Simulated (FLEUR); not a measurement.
# FeCo (Wairauite): magnetism against the volume, part 2 of 2

Aim: follow the moments and order energies of FeCo (Wairauite) as the volume changes.

FLEUR MaX-R8.1; PBE; all-electron FLAPW, Dirac cores, scalar-relativistic bands.

So far, largest spin moment in the muffin-tin sphere (μB): step 2 (factor 1, start ferro ++) 2.85; step 3 (factor 1, start antiferro q=(0,1/2,1/2) +-+-) 2.74.

### 4. Factor 1, start no spin polarisation

The k list default-1 (kpts.xml, not shown) is a Γ-centred 10×10×10 mesh.

inp.xml

```
<?xml version="1.0" encoding="UTF-8" standalone="no"?>
<fleurInput fleurInputVersion="0.39">
   <comment>
      FeCo
   </comment>
   <calculationSetup>
      <cutoffs Kmax="3.76" Gmax="11.3" GmaxXC="11.3" numbands="0"/>
      <scfLoop itmax="110" minDistance="0.00002" maxIterBroyd="15" imix="Anderson" alpha="0.05" precondParam="0.0" spinf="2.0" sdNocoIR="T"/>
      <coreElectrons ctail="T" frcor="F" kcrel="0" coretail_lmax="0"/>
      <xcFunctional name="pbe" relativisticCorrections="F"/>
      <magnetism jspins="1"/>
      <soc l_soc="F" theta="0.0" phi="0.0" spav="F"/>
      <expertModes spex="0" secvar="F"/>
      <geometryOptimization l_f="F" forcealpha="1.0" forcemix="BFGS" epsdisp="0.00001" epsforce="0.00001"/>
      <ldaU l_linMix="F" mixParam="0.05" spinf="1.0"/>
   </calculationSetup>
   <cell>
      <bzIntegration valenceElectrons="33.0" mode="hist" fermiSmearingEnergy="0.00183747">
         <kPointListSelection listName="default-1"/>
         <xi:include xmlns:xi="http://www.w3.org/2001/XInclude" href="kpts.xml"> </xi:include>
      </bzIntegration>
      <xi:include xmlns:xi="http://www.w3.org/2001/XInclude" href="sym.xml"> </xi:include>
      <bulkLattice scale="1.0">
         <bravaisMatrix>
            <row-1>    5.3989475379821998     0.0000000000000000     0.0000000000000000</row-1>
            <row-2>    0.0000000000000000     5.3989475379821998     0.0000000000000000</row-2>
            <row-3>    0.0000000000000000     0.0000000000000000     5.3989475379821998</row-3>
         </bravaisMatrix>
      </bulkLattice>
   </cell>
   <atomSpecies>
      <species name="Iron (Fe)" element="Fe" atomicNumber="26">
         <mtSphere radius="2.18" gridPoints="721" logIncrement="0.017"/>
         <atomicCutoffs lmax="8" lnonsphr="6"/>
         <electronConfig flipSpins="F">
            <coreConfig>(1s1/2) (2s1/2) (2p1/2) (2p3/2)</coreConfig>
            <valenceConfig>(3s1/2) (3p1/2) (3p3/2) (4s1/2) (3d3/2) (3d5/2)</valenceConfig>
            <stateOccupation state="(3d3/2)" spinUp="1.200000" spinDown="1.200000"/>
            <stateOccupation state="(3d5/2)" spinUp="1.800000" spinDown="1.800000"/>
         </electronConfig>
         <energyParameters s="4" p="4" d="3" f="4"/>
         <lo type="SCLO" l="0" n="3" eDeriv="0"/>
         <lo type="SCLO" l="1" n="3" eDeriv="0"/>
      </species>
      <species name="Cobalt (Co)" element="Co" atomicNumber="27">
         <mtSphere radius="2.18" gridPoints="721" logIncrement="0.017"/>
         <atomicCutoffs lmax="8" lnonsphr="6"/>
         <electronConfig flipSpins="F">
            <coreConfig>(1s1/2) (2s1/2) (2p1/2) (2p3/2)</coreConfig>
            <valenceConfig>(3s1/2) (3p1/2) (3p3/2) (4s1/2) (3d3/2) (3d5/2)</valenceConfig>
            <stateOccupation state="(3d3/2)" spinUp="1.400000" spinDown="1.400000"/>
            <stateOccupation state="(3d5/2)" spinUp="2.100000" spinDown="2.100000"/>
         </electronConfig>
         <energyParameters s="4" p="4" d="3" f="4"/>
         <lo type="SCLO" l="0" n="3" eDeriv="0"/>
         <lo type="SCLO" l="1" n="3" eDeriv="0"/>
      </species>
   </atomSpecies>
   <atomGroups>
      <atomGroup species="Iron (Fe)">
         <relPos label="                   1">1.000/2.000 1.000/2.000 1.000/2.000</relPos>
         <force calculate="T" relaxXYZ="TTT"/>
      </atomGroup>
      <atomGroup species="Cobalt (Co)">
         <relPos label="                   2">.0000000000 .0000000000 .0000000000</relPos>
         <force calculate="T" relaxXYZ="TTT"/>
      </atomGroup>
   </atomGroups>
   <output dos="F" band="F" slice="F">
      <bandDOS minEnergy="-.5*Htr" maxEnergy="0.5*Htr" sigma="0.015" storeEVData="T"/>
      <plotting iplot="0" polar="F">
         <plot TwoD="T" vec1="  1.0  0.0  0.0" vec2="  0.0  1.0  0.0" vec3="  0.0  0.0  1.0" zero="  0.0  0.0  0.0" file="plot"/>
      </plotting>
      <moessbauerParams electricFieldGradient="F" isomerShift="F" coreHyperfine="F" valenceHyperfine="F"/>
   </output>
</fleurInput>
```

crystal.txt

```
FeCo
&input film=F cartesian=F /
2.85700000000  0.00000000000  0.00000000000
0.00000000000  2.85700000000  0.00000000000
0.00000000000  0.00000000000  2.85700000000
1.8897261246
1.0 1.0 1.0

2
26 0.50000000000  0.50000000000  0.50000000000
27 0.00000000000  0.00000000000  0.00000000000

&kpt div1=10 div2=10 div3=10 gamma=T /
```

On the command line:

```
> OMP_NUM_THREADS=1 inpgen -f crystal.txt > inpgen.log  # inp.xml is then edited as shown
> OMP_NUM_THREADS=1 mpirun -n 4 fleur_MPI > fleur.log
```

What it wrote:

```text
[banner, memory and clock lines left out]
Welcome to FLEUR        (www.flapw.de)
      MaX-Release 8.1          (www.max-centre.eu)

 ========== k-point set info ==========
 Selected k-point list: default-1
 k-point list type: mesh
 10 x 10 x 10
 Number of k points: 56

 [... set-up left out ...]
 Iteration:     1   Distance:      21.53300543 me/bohr^3
 Iteration:     2   Distance:      13.72114954 me/bohr^3
 Iteration:     3   Distance:       8.50054944 me/bohr^3
 Iteration:     4   Distance:       5.79361364 me/bohr^3
 Iteration:     5   Distance:       7.49059609 me/bohr^3
[...]
<FermiEnergy value="0.3471063358" units="Htr"/>
         [... left out ...]
         <totalEnergy value="    -2666.2354336701" units="Htr">
            <sumOfEigenvalues value="    -1537.7642481834">
               <coreElectrons value="-1510.0863867105"/>
               <valenceElectrons value="-27.6778614729"/>
            </sumOfEigenvalues>
         [... left out ...]
            <freeEnergy value="-2666.2379657357"/>
            <extrapolationTo0K value="-2666.2366997029"/>
         </totalEnergy>
         <densityConvergence units="me/bohr^3">
            <chargeDensity spin="1" distance="0.0000057921"/>
         </densityConvergence>
      </iteration>
```

It took 4.5 s on 4 MPI ranks of Arm Neoverse V2, shared host; peak memory 0.18 GiB.

Read from the output:

* free energy: -72552.0311 eV
* program's band gap on this mesh (in a metal only a level spacing): 0.009401 eV
* final state: non-magnetic (no spin polarisation)

### 5. Factor 1.12, start ferro ++

The farthest finished point is shown in full.

inp.xml, as its differences from that of step 4:

```diff
@@ -10,3 +10,3 @@
       <xcFunctional name="pbe" relativisticCorrections="F"/>
-      <magnetism jspins="1"/>
+      <magnetism jspins="2"/>
       <soc l_soc="F" theta="0.0" phi="0.0" spav="F"/>
@@ -24,5 +24,5 @@
          <bravaisMatrix>
-            <row-1>    5.3989475379821998     0.0000000000000000     0.0000000000000000</row-1>
-            <row-2>    0.0000000000000000     5.3989475379821998     0.0000000000000000</row-2>
-            <row-3>    0.0000000000000000     0.0000000000000000     5.3989475379821998</row-3>
+            <row-1>    5.6068006494395286     0.0000000000000000     0.0000000000000000</row-1>
+            <row-2>    0.0000000000000000     5.6068006494395286     0.0000000000000000</row-2>
+            <row-3>    0.0000000000000000     0.0000000000000000     5.6068006494395286</row-3>
          </bravaisMatrix>
@@ -31,3 +31,3 @@
    <atomSpecies>
-      <species name="Iron (Fe)" element="Fe" atomicNumber="26">
+      <species name="Iron (Fe) 2.801" element="Fe" atomicNumber="26">
          <mtSphere radius="2.18" gridPoints="721" logIncrement="0.017"/>
@@ -37,4 +37,4 @@
             <valenceConfig>(3s1/2) (3p1/2) (3p3/2) (4s1/2) (3d3/2) (3d5/2)</valenceConfig>
-            <stateOccupation state="(3d3/2)" spinUp="1.200000" spinDown="1.200000"/>
-            <stateOccupation state="(3d5/2)" spinUp="1.800000" spinDown="1.800000"/>
+            <stateOccupation state="(3d3/2)" spinUp="1.4005" spinDown="0.9995"/>
+            <stateOccupation state="(3d5/2)" spinUp="3.0" spinDown="0.6"/>
          </electronConfig>
@@ -44,3 +44,3 @@
       </species>
-      <species name="Cobalt (Co)" element="Co" atomicNumber="27">
+      <species name="Cobalt (Co2.000" element="Co" atomicNumber="27">
          <mtSphere radius="2.18" gridPoints="721" logIncrement="0.017"/>
@@ -50,4 +50,4 @@
             <valenceConfig>(3s1/2) (3p1/2) (3p3/2) (4s1/2) (3d3/2) (3d5/2)</valenceConfig>
-            <stateOccupation state="(3d3/2)" spinUp="1.400000" spinDown="1.400000"/>
-            <stateOccupation state="(3d5/2)" spinUp="2.100000" spinDown="2.100000"/>
+            <stateOccupation state="(3d3/2)" spinUp="1.5" spinDown="1.3"/>
+            <stateOccupation state="(3d5/2)" spinUp="3.0" spinDown="1.2"/>
          </electronConfig>
@@ -59,3 +59,3 @@
    <atomGroups>
-      <atomGroup species="Iron (Fe)">
+      <atomGroup species="Iron (Fe) 2.801">
          <relPos label="                   1">1.000/2.000 1.000/2.000 1.000/2.000</relPos>
@@ -63,3 +63,3 @@
       </atomGroup>
-      <atomGroup species="Cobalt (Co)">
+      <atomGroup species="Cobalt (Co2.000">
          <relPos label="                   2">.0000000000 .0000000000 .0000000000</relPos>
```

crystal.txt

```
FeCo
&input film=F cartesian=F /
2.96699112980  0.00000000000  0.00000000000
0.00000000000  2.96699112980  0.00000000000
0.00000000000  0.00000000000  2.96699112980
1.8897261246
1.0 1.0 1.0

2
26 0.50000000000  0.50000000000  0.50000000000 : 2.801
27 0.00000000000  0.00000000000  0.00000000000 : 2.000

&kpt div1=10 div2=10 div3=10 gamma=T /
```

What it wrote:

```text
[banner, memory and clock lines left out]
Welcome to FLEUR        (www.flapw.de)
      MaX-Release 8.1          (www.max-centre.eu)

 ========== k-point set info ==========
 Selected k-point list: default-1
 k-point list type: mesh
 10 x 10 x 10
 Number of k points: 56

 [... set-up left out ...]
 Iteration:     1   Distance:      16.92015534 me/bohr^3
 Iteration:     2   Distance:      12.02257293 me/bohr^3
 Iteration:     3   Distance:      11.61409795 me/bohr^3
 Iteration:     4   Distance:       7.67557152 me/bohr^3
 Iteration:     5   Distance:       2.56371667 me/bohr^3
[...]
<sumOfEigenvalues value="    -1540.3277800240">
               <coreElectrons value="-1510.9785855466"/>
               <valenceElectrons value="-29.3491944774"/>
            </sumOfEigenvalues>
         [... left out ...]
            <freeEnergy value="-2666.2759578710"/>
            <extrapolationTo0K value="-2666.2757898506"/>
         </totalEnergy>
         <densityConvergence units="me/bohr^3">
            <chargeDensity spin="1" distance="0.0000063685"/>
            <chargeDensity spin="2" distance="0.0000110799"/>
            <overallChargeDensity distance="0.0000119826"/>
            <spinDensity distance="0.0000135300"/>
         </densityConvergence>
      </iteration>
```

Wall time 10 s (4 MPI ranks); peak memory 0.2 GiB.

Spin moment in the muffin-tin sphere by atom:

| atom | spin moment in the muffin-tin sphere (μB) |
| --- | --- |
| Fe1 | 2.97 |
| Co2 | 1.89 |

Read from the output:

| Property | Result |
| --- | --- |
| free energy | -72553.0649 eV |
| program's band gap on this mesh (in a metal only a level spacing) | 0.005779 eV |
| magnetization | 4.716 μB |
| final state | ferromagnetic |

After 20 cycles the largest moment stands at 2.97 μB.

### 6. Factor 1.12, start antiferro q=(0,1/2,1/2) +-+-

The k list default-1 (kpts.xml, not shown) is a Γ-centred 10×5×10 mesh.

inp.xml, as its differences from that of step 5:

```diff
@@ -17,3 +17,3 @@
    <cell>
-      <bzIntegration valenceElectrons="33.0" mode="hist" fermiSmearingEnergy="0.00183747">
+      <bzIntegration valenceElectrons="66.0" mode="hist" fermiSmearingEnergy="0.00183747">
          <kPointListSelection listName="default-1"/>
@@ -25,4 +25,4 @@
             <row-1>    5.6068006494395286     0.0000000000000000     0.0000000000000000</row-1>
-            <row-2>    0.0000000000000000     5.6068006494395286     0.0000000000000000</row-2>
-            <row-3>    0.0000000000000000     0.0000000000000000     5.6068006494395286</row-3>
+            <row-2>    0.0000000000000000    11.2136012988790572     0.0000000000000000</row-2>
+            <row-3>    0.0000000000000000     5.6068006494395286     5.6068006494395286</row-3>
          </bravaisMatrix>
@@ -39,2 +39,15 @@
             <stateOccupation state="(3d5/2)" spinUp="3.0" spinDown="0.6"/>
+         </electronConfig>
+         <energyParameters s="4" p="4" d="3" f="4"/>
+         <lo type="SCLO" l="0" n="3" eDeriv="0"/>
+         <lo type="SCLO" l="1" n="3" eDeriv="0"/>
+      </species>
+      <species name="Iron (Fe) -2.801" element="Fe" atomicNumber="26">
+         <mtSphere radius="2.18" gridPoints="721" logIncrement="0.017"/>
+         <atomicCutoffs lmax="8" lnonsphr="6"/>
+         <electronConfig flipSpins="F">
+            <coreConfig>(1s1/2) (2s1/2) (2p1/2) (2p3/2)</coreConfig>
+            <valenceConfig>(3s1/2) (3p1/2) (3p3/2) (4s1/2) (3d3/2) (3d5/2)</valenceConfig>
+            <stateOccupation state="(3d3/2)" spinUp="0.9995" spinDown="1.4005"/>
+            <stateOccupation state="(3d5/2)" spinUp="0.6" spinDown="3.0"/>
          </electronConfig>
@@ -57,2 +70,15 @@
       </species>
+      <species name="Cobalt (Co-2.000" element="Co" atomicNumber="27">
+         <mtSphere radius="2.18" gridPoints="721" logIncrement="0.017"/>
+         <atomicCutoffs lmax="8" lnonsphr="6"/>
+         <electronConfig flipSpins="F">
+            <coreConfig>(1s1/2) (2s1/2) (2p1/2) (2p3/2)</coreConfig>
+            <valenceConfig>(3s1/2) (3p1/2) (3p3/2) (4s1/2) (3d3/2) (3d5/2)</valenceConfig>
+            <stateOccupation state="(3d3/2)" spinUp="1.3" spinDown="1.5"/>
+            <stateOccupation state="(3d5/2)" spinUp="1.2" spinDown="3.0"/>
+         </electronConfig>
+         <energyParameters s="4" p="4" d="3" f="4"/>
+         <lo type="SCLO" l="0" n="3" eDeriv="0"/>
+         <lo type="SCLO" l="1" n="3" eDeriv="0"/>
+      </species>
    </atomSpecies>
@@ -60,3 +86,7 @@
       <atomGroup species="Iron (Fe) 2.801">
-         <relPos label="                   1">1.000/2.000 1.000/2.000 1.000/2.000</relPos>
+         <relPos label="                   1">1.000/2.000 .0000000000 1.000/2.000</relPos>
+         <force calculate="T" relaxXYZ="TTT"/>
+      </atomGroup>
+      <atomGroup species="Iron (Fe) -2.801">
+         <relPos label="                   2">1.000/2.000 1.000/2.000 1.000/2.000</relPos>
          <force calculate="T" relaxXYZ="TTT"/>
@@ -64,3 +94,7 @@
       <atomGroup species="Cobalt (Co2.000">
-         <relPos label="                   2">.0000000000 .0000000000 .0000000000</relPos>
+         <relPos label="                   3">.0000000000 .0000000000 .0000000000</relPos>
+         <force calculate="T" relaxXYZ="TTT"/>
+      </atomGroup>
+      <atomGroup species="Cobalt (Co-2.000">
+         <relPos label="                   4">.0000000000 1.000/2.000 .0000000000</relPos>
          <force calculate="T" relaxXYZ="TTT"/>
```

crystal.txt

```
FeCo
&input film=F cartesian=F /
2.96699112980  0.00000000000  0.00000000000
0.00000000000  5.93398225960  0.00000000000
0.00000000000  2.96699112980  2.96699112980
1.8897261246
1.0 1.0 1.0

4
26 0.50000000000  0.00000000000  0.50000000000 : 2.801
26 0.50000000000  0.50000000000  0.50000000000 : -2.801
27 0.00000000000  0.00000000000  0.00000000000 : 2.000
27 0.00000000000  0.50000000000  0.00000000000 : -2.000

&kpt div1=10 div2=5 div3=10 gamma=T /
```

What it wrote:

```text
[banner, memory and clock lines left out]
Welcome to FLEUR        (www.flapw.de)
      MaX-Release 8.1          (www.max-centre.eu)

 ========== k-point set info ==========
 Selected k-point list: default-1
 k-point list type: mesh
 10 x 5 x 10
 Number of k points: 156

 [... set-up left out ...]
 Iteration:     1   Distance:      22.24569642 me/bohr^3
 Iteration:     2   Distance:      10.43425633 me/bohr^3
 Iteration:     3   Distance:      11.77428603 me/bohr^3
 Iteration:     4   Distance:       7.84309550 me/bohr^3
 Iteration:     5   Distance:      10.47711679 me/bohr^3
[...]
<sumOfEigenvalues value="    -3080.4548831695">
               <coreElectrons value="-3021.9361819455"/>
               <valenceElectrons value="-58.5187012240"/>
            </sumOfEigenvalues>
         [... left out ...]
            <freeEnergy value="-5332.5057463503"/>
            <extrapolationTo0K value="-5332.5049461704"/>
         </totalEnergy>
         <densityConvergence units="me/bohr^3">
            <chargeDensity spin="1" distance="0.0000095339"/>
            <chargeDensity spin="2" distance="0.0000097813"/>
            <overallChargeDensity distance="0.0000117692"/>
            <spinDensity distance="0.0000153175"/>
         </densityConvergence>
      </iteration>
```

It took 3.4 min on 4 MPI ranks; peak memory 0.38 GiB.

Read from the output:

| Quantity | Value |
| --- | --- |
| free energy | -145104.8735 eV |
| program's band gap on this mesh (in a metal only a level spacing) | 1.60e-8 eV |
| magnetization | 0 μB |
| final state | antiferromagnetic |
| largest moment | 2.923 μB |

After 40 cycles the largest moment stands at 2.92 μB.

### 7. Trends

In all 27 runs were made at the factors 0.88, 0.91, 0.94, 0.97, 1, 1.03, 1.06, 1.09 and 1.12, of which 25 converged. The tables hold the factors at which the parallel start converged, and CPU times count converged runs alone. Differences are of free energies.

Final states:

| volume factor | ferro ++ | antiferro q=(0,1/2,1/2) +-+- | no spin polarisation | CPU time (s) |
| --- | --- | --- | --- | --- |
| 0.88 | ferromagnetic | - | non-magnetic | 55.1 |
| 0.91 | ferromagnetic | - | non-magnetic | 53.37 |
| 0.94 | ferromagnetic | antiferromagnetic | non-magnetic | 927.3 |
| 0.97 | ferromagnetic | antiferromagnetic | non-magnetic | 856.5 |
| 1 | ferromagnetic | antiferromagnetic | non-magnetic | 764.5 |
| 1.03 | ferromagnetic | antiferromagnetic | non-magnetic | 786.9 |
| 1.06 | ferromagnetic | antiferromagnetic | non-magnetic | 792.5 |
| 1.09 | ferromagnetic | antiferromagnetic | non-magnetic | 820.6 |
| 1.12 | ferromagnetic | antiferromagnetic | non-magnetic | 881 |

Energy over the lowest point, ferro ++ against volume factor:

| volume factor | energy over the lowest point, ferro ++ (meV a primitive cell) |
| --- | --- |
| 0.8800 | 221 |
| 0.9100 | 108 |
| 0.9400 | 37.4 |
| 0.9700 | 3.19 |
| 1.0000 | 0 |
| 1.0300 | 20.3 |
| 1.0600 | 59.2 |
| 1.0900 | 119 |
| 1.1200 | 190 |

Table of largest sphere moment by volume factor:

| volume factor | ferro ++ (μB) | antiferro q=(0,1/2,1/2) +-+- (μB) |
| --- | --- | --- |
| 0.8800 | 2.67 | - |
| 0.9100 | 2.73 | - |
| 0.9400 | 2.77 | 2.58 |
| 0.9700 | 2.81 | 2.67 |
| 1.0000 | 2.85 | 2.74 |
| 1.0300 | 2.88 | 2.79 |
| 1.0600 | 2.92 | 2.84 |
| 1.0900 | 2.95 | 2.88 |
| 1.1200 | 2.97 | 2.92 |

Net moment, ferro ++ against volume factor:

| volume factor | net moment, ferro ++ (μB a primitive cell) |
| --- | --- |
| 0.8800 | 4.37 |
| 0.9100 | 4.43 |
| 0.9400 | 4.49 |
| 0.9700 | 4.53 |
| 1.0000 | 4.56 |
| 1.0300 | 4.61 |
| 1.0600 | 4.65 |
| 1.0900 | 4.69 |
| 1.1200 | 4.72 |

Table of energy less that of the parallel start by volume factor; values in meV a seeded atom:

| volume factor | antiferro q=(0,1/2,1/2) +-+- | no spin polarisation |
| --- | --- | --- |
| 0.8800 | - | 436 |
| 0.9100 | - | 484 |
| 0.9400 | 270 | 529 |
| 0.9700 | 281 | 571 |
| 1.0000 | 291 | 612 |
| 1.0300 | 298 | 650 |
| 1.0600 | 305 | 687 |
| 1.0900 | 310 | 722 |
| 1.1200 | 314 | 756 |

### 8. Results

```yaml
largest_moment_parallel_start: 2.67 μB at 0.88, 2.97 μB at 1.12
net_moment_parallel_start: 4.37 to 4.72 μB a primitive cell
start_antiferro_q_0_1_over_2_1_over_2_less_the_parallel_start: +269.7 meV at 0.94, +314.1 meV at 1.12, a seeded atom
spinless_run_less_the_parallel_start: +436.0 meV at 0.88, +755.9 meV at 1.12, a seeded atom
```

What this shows: The largest moment of the parallel start goes from 2.67 μB at 0.88 to 2.97 μB at 1.12. Its energy is least at 1 of the points run. The start antiferro q=(0,1/2,1/2) +-+- lies over the parallel start at every point where both finished. The spinless run lies over the parallel start at every point where both finished. The opposed order is one of several, taken for its small cell; another can lie lower, so the scan does not name the ground state. Atoms were not relaxed at any point.

[Logs and program files are shortened in this print: banners, set-up blocks, solver, clock and traceback lines can be left out without a mark of their own.]

[Logs are printed without paths, hosts, clocks, repeated set-up lines and the standing remarks that a program may print on its own settings, such as how far it seeks lower states.]

[Hosts, paths, dates, database ids (printed as entryN), source tags and the programs' standing remarks are cut or masked in the printed files.]

[Where a cell is said to come from a database of computed structures, the database is the Materials Project.]
